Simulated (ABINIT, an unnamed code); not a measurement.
# A GW chain in ABINIT: NbAgO3 (Pm-3m), part 3 of 3

Aim: the G0W0 gap of NbAgO3 (Pm-3m) on LDA, step by step.

ABINIT 10.8.3.22 (patched build); LDA and many-body steps on it, plane waves. Known limits of the many-body steps: not at the basis limit; d shell near the gap, gap tends to lie low; no spin-orbit coupling; coarse k mesh.

So far. Step 4 (Empty states on the mesh, 2×2×2 mesh, 60 bands): On this mesh the gap is 1.309 eV. Step 5 (Screening, 2×2×2 mesh, 56 bands, screening to 98 eV): Local fields lower ε∞ by 4 %. On a Γ-centred mesh this coarse the value itself is usually too large, while a short band sum pulls it down.

### Step 6. Self-energy, 2×2×2 mesh, 56 bands, screening to 98 eV

The self-energy is evaluated for the states that the input lists, and the levels follow from it, in one-shot runs by the linearised quasiparticle equation.

This step: G0W0 on LDA, plane waves, norm-conserving pseudopotentials.

File run.abi:

```
acell 3*1.0 Angstrom
rprim 
  4.023986000000 0.000000000000 0.000000000000
  0.000000000000 4.023986000000 0.000000000000
  0.000000000000 0.000000000000 4.023986000000
ntypat 3
znucl 41 47 8
natom 5
typat 1 2 3 3 3
xred 
  0.000000000000 0.000000000000 0.000000000000
  0.500000000000 0.500000000000 0.500000000000
  0.500000000000 0.000000000000 0.000000000000
  0.000000000000 0.500000000000 0.000000000000
  0.000000000000 0.000000000000 0.500000000000
pp_dirpath "pseudos"
pseudos "Nb.upf, Ag.upf, O.upf"
ecut 39
ngkpt 2 2 2
nshiftk 1
shiftk 0 0 0
kptopt 1
chksymbreak 0
istwfk *1
occopt 1
irdwfk 1
optdriver 4
nband 56
gwcalctyp 0
ecutsigx 39
symsigma 1
nkptgw 3
kptgw 
  0.5000000000 0.5000000000 0.0000000000
  0.5000000000 0.0000000000 0.0000000000
  0.0000000000 0.0000000000 0.0000000000
bdgw 
  23 27
  24 28
  23 28
ecuteps 3.6
irdscr 1
ppmodel 1
indata_prefix "in"
outdata_prefix "out"
tmpdata_prefix "tmp"
```

Run with:

```console
abinit run.abi > log
```

Numbers of over 12 decimals in the logs are rounded to 6 here.

The program printed:

```text
.Version 10.8.3.22 of ABINIT. v10.8.2 released Aug 2026.

 Symmetries : space group Pm -3 m (#221); Bravais cP (primitive cubic)
[... echo of the input left out ...]
== DATASET  1 ==================================================================
-   mpi_nproc: 1, omp_nthreads: -1 (-1 if OMP is not activated)

--- !DatasetInfo
iteration_state: {dtset: 1, }
dimensions: {natom: 5, nkpt: 4, mband: 56, nsppol: 1, nspinor: 1, nspden: 1, mpw: 5137, }
cutoff_energies: {ecut:  39.0, pawecutdg:  -1.0, }
electrons: {nelect:   5.00000000E+01, charge:   0.00000000E+00, occopt:   1.00000000E+00, tsmear:   1.00000000E-02, }

 SIGMA: Calculation of the GW corrections

 Based on a program developped by R.W. Godby, V. Olevano, G. Onida, and L. Reining.
 Incorporated in ABINIT by V. Olevano, G.-M. Rignanese, and M. Torrent.
.Using double precision arithmetic ; gwpc =  8

[... cell and pseudopotentials left out ...]
--------------------------------------------------------------------------------

 ==== K-mesh for the wavefunctions ====
 Number of points in the irreducible wedge :     4
[... list of points left out ...]
 Together with 48 symmetry operations and time-reversal symmetry
 yields     8 points in the full Brillouin Zone.

 ==== Q-mesh for screening function ====
 Number of points in the irreducible wedge :     4
[... list of points left out ...]
 Together with 48 symmetry operations and time-reversal symmetry
 yields     8 points in the full Brillouin Zone.

 vcoul_init : cutoff-mode = AUXILIARY_FUNCTION
 q-points for optical limit:   1
     1)      0.000010    0.000020    0.000030
 setmesh: FFT mesh size selected  =    45x   45x   45
          total number of points  =        91125

 Number of electrons calculated from density =   50.0000; Expected =   50.0000
 average of density, n =  0.113711
 r_s =    1.2805
 omega_plasma =   32.5280 [eV]

 === KS Band Gaps ===
  >>>> For spin  1
   Minimum direct gap =   1.5134 [eV], located at k-point      :   0.5000  0.0000  0.0000
   Fundamental gap    =   1.3087 [eV], Top of valence bands at :   0.5000  0.5000  0.0000
                                       Bottom of conduction at :   0.5000  0.0000  0.0000
 SIGMA fundamental parameters:
 PLASMON POLE MODEL  1
 number of plane-waves for SigmaX                 5137
 number of plane-waves for SigmaC and W            147
 number of plane-waves for wavefunctions          5137
 number of bands                                    56
 number of independent spin polarizations            1
 number of spinorial components                      1
 number of k-points in IBZ                           4
 number of q-points in IBZ                           4
 number of symmetry operations                      48
 number of k-points in BZ                            8
 number of q-points in BZ                            8
 number of frequencies for dSigma/dE                 9
 frequency step for dSigma/dE [eV]                0.25
 number of omega for Sigma on real axis              0
 max omega for Sigma on real axis  [eV]           0.00
 zcut for avoiding poles [eV]                     0.10

 EPSILON^-1 parameters (SCR file):
 dimension of the eps^-1 matrix on file            147
 dimension of the eps^-1 matrix used               147
 number of plane-waves for wavefunctions          5137
 number of bands                                    56
 number of q-points in IBZ                           4
 number of frequencies                               2
 number of real frequencies                          1
 number of imag frequencies                          1

 matrix elements of self-energy operator (all in [eV])

 Perturbative Calculation

--- !SelfEnergy_ee
iteration_state: {dtset: 1, }
kpoint     : [   0.500,    0.500,    0.000, ]
spin       : 1
KS_gap     :    3.797
QP_gap     :    5.132
Delta_QP_KS:    1.335
data: !SigmaeeData |
     Band     E0 <VxcDFT>   SigX SigC(E0)      Z dSigC/dE  Sig(E)    E-E0       E
       23   5.202 -23.628 -29.334   5.649   0.783  -0.277 -23.673  -0.045   5.157
       24   5.202 -23.628 -29.334   5.649   0.783  -0.277 -23.673  -0.045   5.157
       25   5.828 -21.234 -26.089   5.504   0.762  -0.313 -20.739   0.495   6.322
       26   9.625 -18.661 -12.514  -3.801   0.780  -0.282 -16.832   1.830  11.454
       27   9.625 -18.661 -12.514  -3.801   0.780  -0.282 -16.832   1.830  11.454

--- !SelfEnergy_ee
iteration_state: {dtset: 1, }
kpoint     : [   0.500,    0.000,    0.000, ]
spin       : 1
KS_gap     :    1.513
QP_gap     :    3.075
Delta_QP_KS:    1.562
data: !SigmaeeData |
     Band     E0 <VxcDFT>   SigX SigC(E0)      Z dSigC/dE  Sig(E)    E-E0       E
       24   5.623 -22.855 -28.360   5.719   0.774  -0.293 -22.690   0.165   5.788
       25   5.623 -22.855 -28.360   5.719   0.774  -0.293 -22.690   0.165   5.788
       26   7.136 -16.038  -9.802  -4.096   0.807  -0.239 -14.311   1.727   8.863
       27   9.593 -18.628 -12.538  -3.760   0.780  -0.282 -16.811   1.817  11.410
       28   9.593 -18.628 -12.538  -3.760   0.780  -0.282 -16.811   1.817  11.410

--- !SelfEnergy_ee
iteration_state: {dtset: 1, }
kpoint     : [   0.000,    0.000,    0.000, ]
spin       : 1
KS_gap     :    2.559
QP_gap     :    3.688
Delta_QP_KS:    1.129
data: !SigmaeeData |
     Band     E0 <VxcDFT>   SigX SigC(E0)      Z dSigC/dE  Sig(E)    E-E0       E
       23   4.728 -20.178 -25.329   5.838   0.761  -0.315 -19.655   0.523   5.251
       24   4.728 -20.178 -25.329   5.838   0.761  -0.315 -19.655   0.523   5.251
       25   4.728 -20.178 -25.329   5.838   0.761  -0.315 -19.655   0.523   5.251
       26   7.287 -16.852 -10.956  -3.846   0.805  -0.241 -15.200   1.652   8.939
       27   7.287 -16.852 -10.956  -3.846   0.805  -0.241 -15.200   1.652   8.939
       28   7.287 -16.852 -10.956  -3.846   0.805  -0.241 -15.200   1.652   8.939

== END DATASET(S) ==============================================================
================================================================================

 -outvars: echo values of variables after computation  --------
           etotal      0.0000000000E+00
            nband          56
             nkpt           4
          spgroup         221
 [... the other variables as echoed above ...]

 Calculation completed.
```

This step gave:

| Quantity | Value |
| --- | --- |
| G0W0 gap on the points computed | 2.541 eV |
| starting gap on the mesh | 1.309 eV |
| k of the valence top | 0.5, 0.5, 0 |
| k of the conduction bottom | 0.5, 0, 0 |
| Z at the valence top | 0.762 |
| Z at the conduction bottom | 0.807 |
| least direct G0W0 gap on the computed points | 3.075 eV |

The gap on the mesh goes from 1.31 eV to 2.54 eV, a correction of +1.23 eV.

Limits: finite bands, cutoff and mesh; d shell near the gap, gap tends to lie low; no spin-orbit coupling; coarse k mesh. v1 is the top filled band, c1 the lowest empty one. The levels before and after the correction (eV, zero at the valence-band top of each column):

```
           conduction bottom  valence top
Kohn-Sham               1.31         0.00
     G0W0               2.54         0.00
```

```
                       level  energy (eV)
Kohn-Sham  (0.5 0.5 0) v3-v2       -0.625
Kohn-Sham     (0.5 0.5 0) v1        0.000
Kohn-Sham  (0.5 0.5 0) c1-c2        3.797
Kohn-Sham    (0.5 0 0) v2-v1       -0.205
Kohn-Sham       (0.5 0 0) c1        1.309
Kohn-Sham    (0.5 0 0) c2-c3        3.766
     G0W0  (0.5 0.5 0) v3-v2       -1.165
     G0W0     (0.5 0.5 0) v1        0.000
     G0W0  (0.5 0.5 0) c1-c2        5.132
     G0W0    (0.5 0 0) v2-v1       -0.534
     G0W0       (0.5 0 0) c1        2.541
     G0W0    (0.5 0 0) c2-c3        5.088
```

### Step 8. Results

```
LDA gap              : 1.31 eV, indirect
G0W0 gap on the mesh : 2.54 eV
GW settings          : 2×2×2 mesh, 56 bands, screening to 98 eV, Godby-Needs plasmon pole
known limits         : not at the basis limit; d shell near the gap, gap tends to lie low; no spin-orbit coupling; coarse k mesh
```

G0W0 moves the gap on the mesh from 1.31 eV to 2.54 eV (+1.23 eV), with Z of 0.76 and 0.81 at the edges. Local fields lower the RPA ε∞ on this mesh from 19.17 to 18.37; a Γ-centred mesh this coarse tends to raise both, most where the direct gap is narrow, while a short band sum lowers them. Only 3 of the mesh's irreducible points were corrected, so a valley elsewhere could overtake. Bands and cutoff are finite, so the gap is not at the basis limit. The miss can reach some tenths of an eV and take either sign; the mesh is an error of its own. In the G0W0 run levels were corrected at 3 k points alone, so a gap called «on the mesh» is the least over those, and an edge elsewhere would be missed. The 2×2×2 mesh is coarse for this cell, which bears on the long-range parts of exchange and screening. This is the ideal cubic cell; many perovskites, halides above all, are cubic only on average, and local tilts or off-centring can widen the gap. A d shell, filled or nearly so, lies near the gap. One-shot GW converges very slowly in bands there, not always from below, and on a semilocal start the gap tends to come out low; starts rich in exact exchange can overshoot instead. The many-body steps are scalar-relativistic: spin-orbit coupling is not in them.

[Paths, hosts, dates, memory and timing lines, banners, echoed tables and standing remarks are left out of the program output.]

[Logs are printed without paths, hosts, clocks, repeated set-up lines and the standing remarks that a program may print on its own settings, such as how far it seeks lower states.]

[Runs of the session that timed out or met a known fault of the program may be left out.]

[Hosts, paths, dates, database ids (printed as entryN), source tags and the programs' standing remarks are cut or masked in the printed files.]

[G0W0 gaps are taken among the corrected bands and points alone; a level outside them can change the order at an edge.]

[Where the unnamed code stands beside ABINIT at settings called matched, ABINIT's density can come from a denser mesh and the files from another edition; pairs whose starting gaps differed by over 0.03 eV were left out, so agreement reads better than it is.]
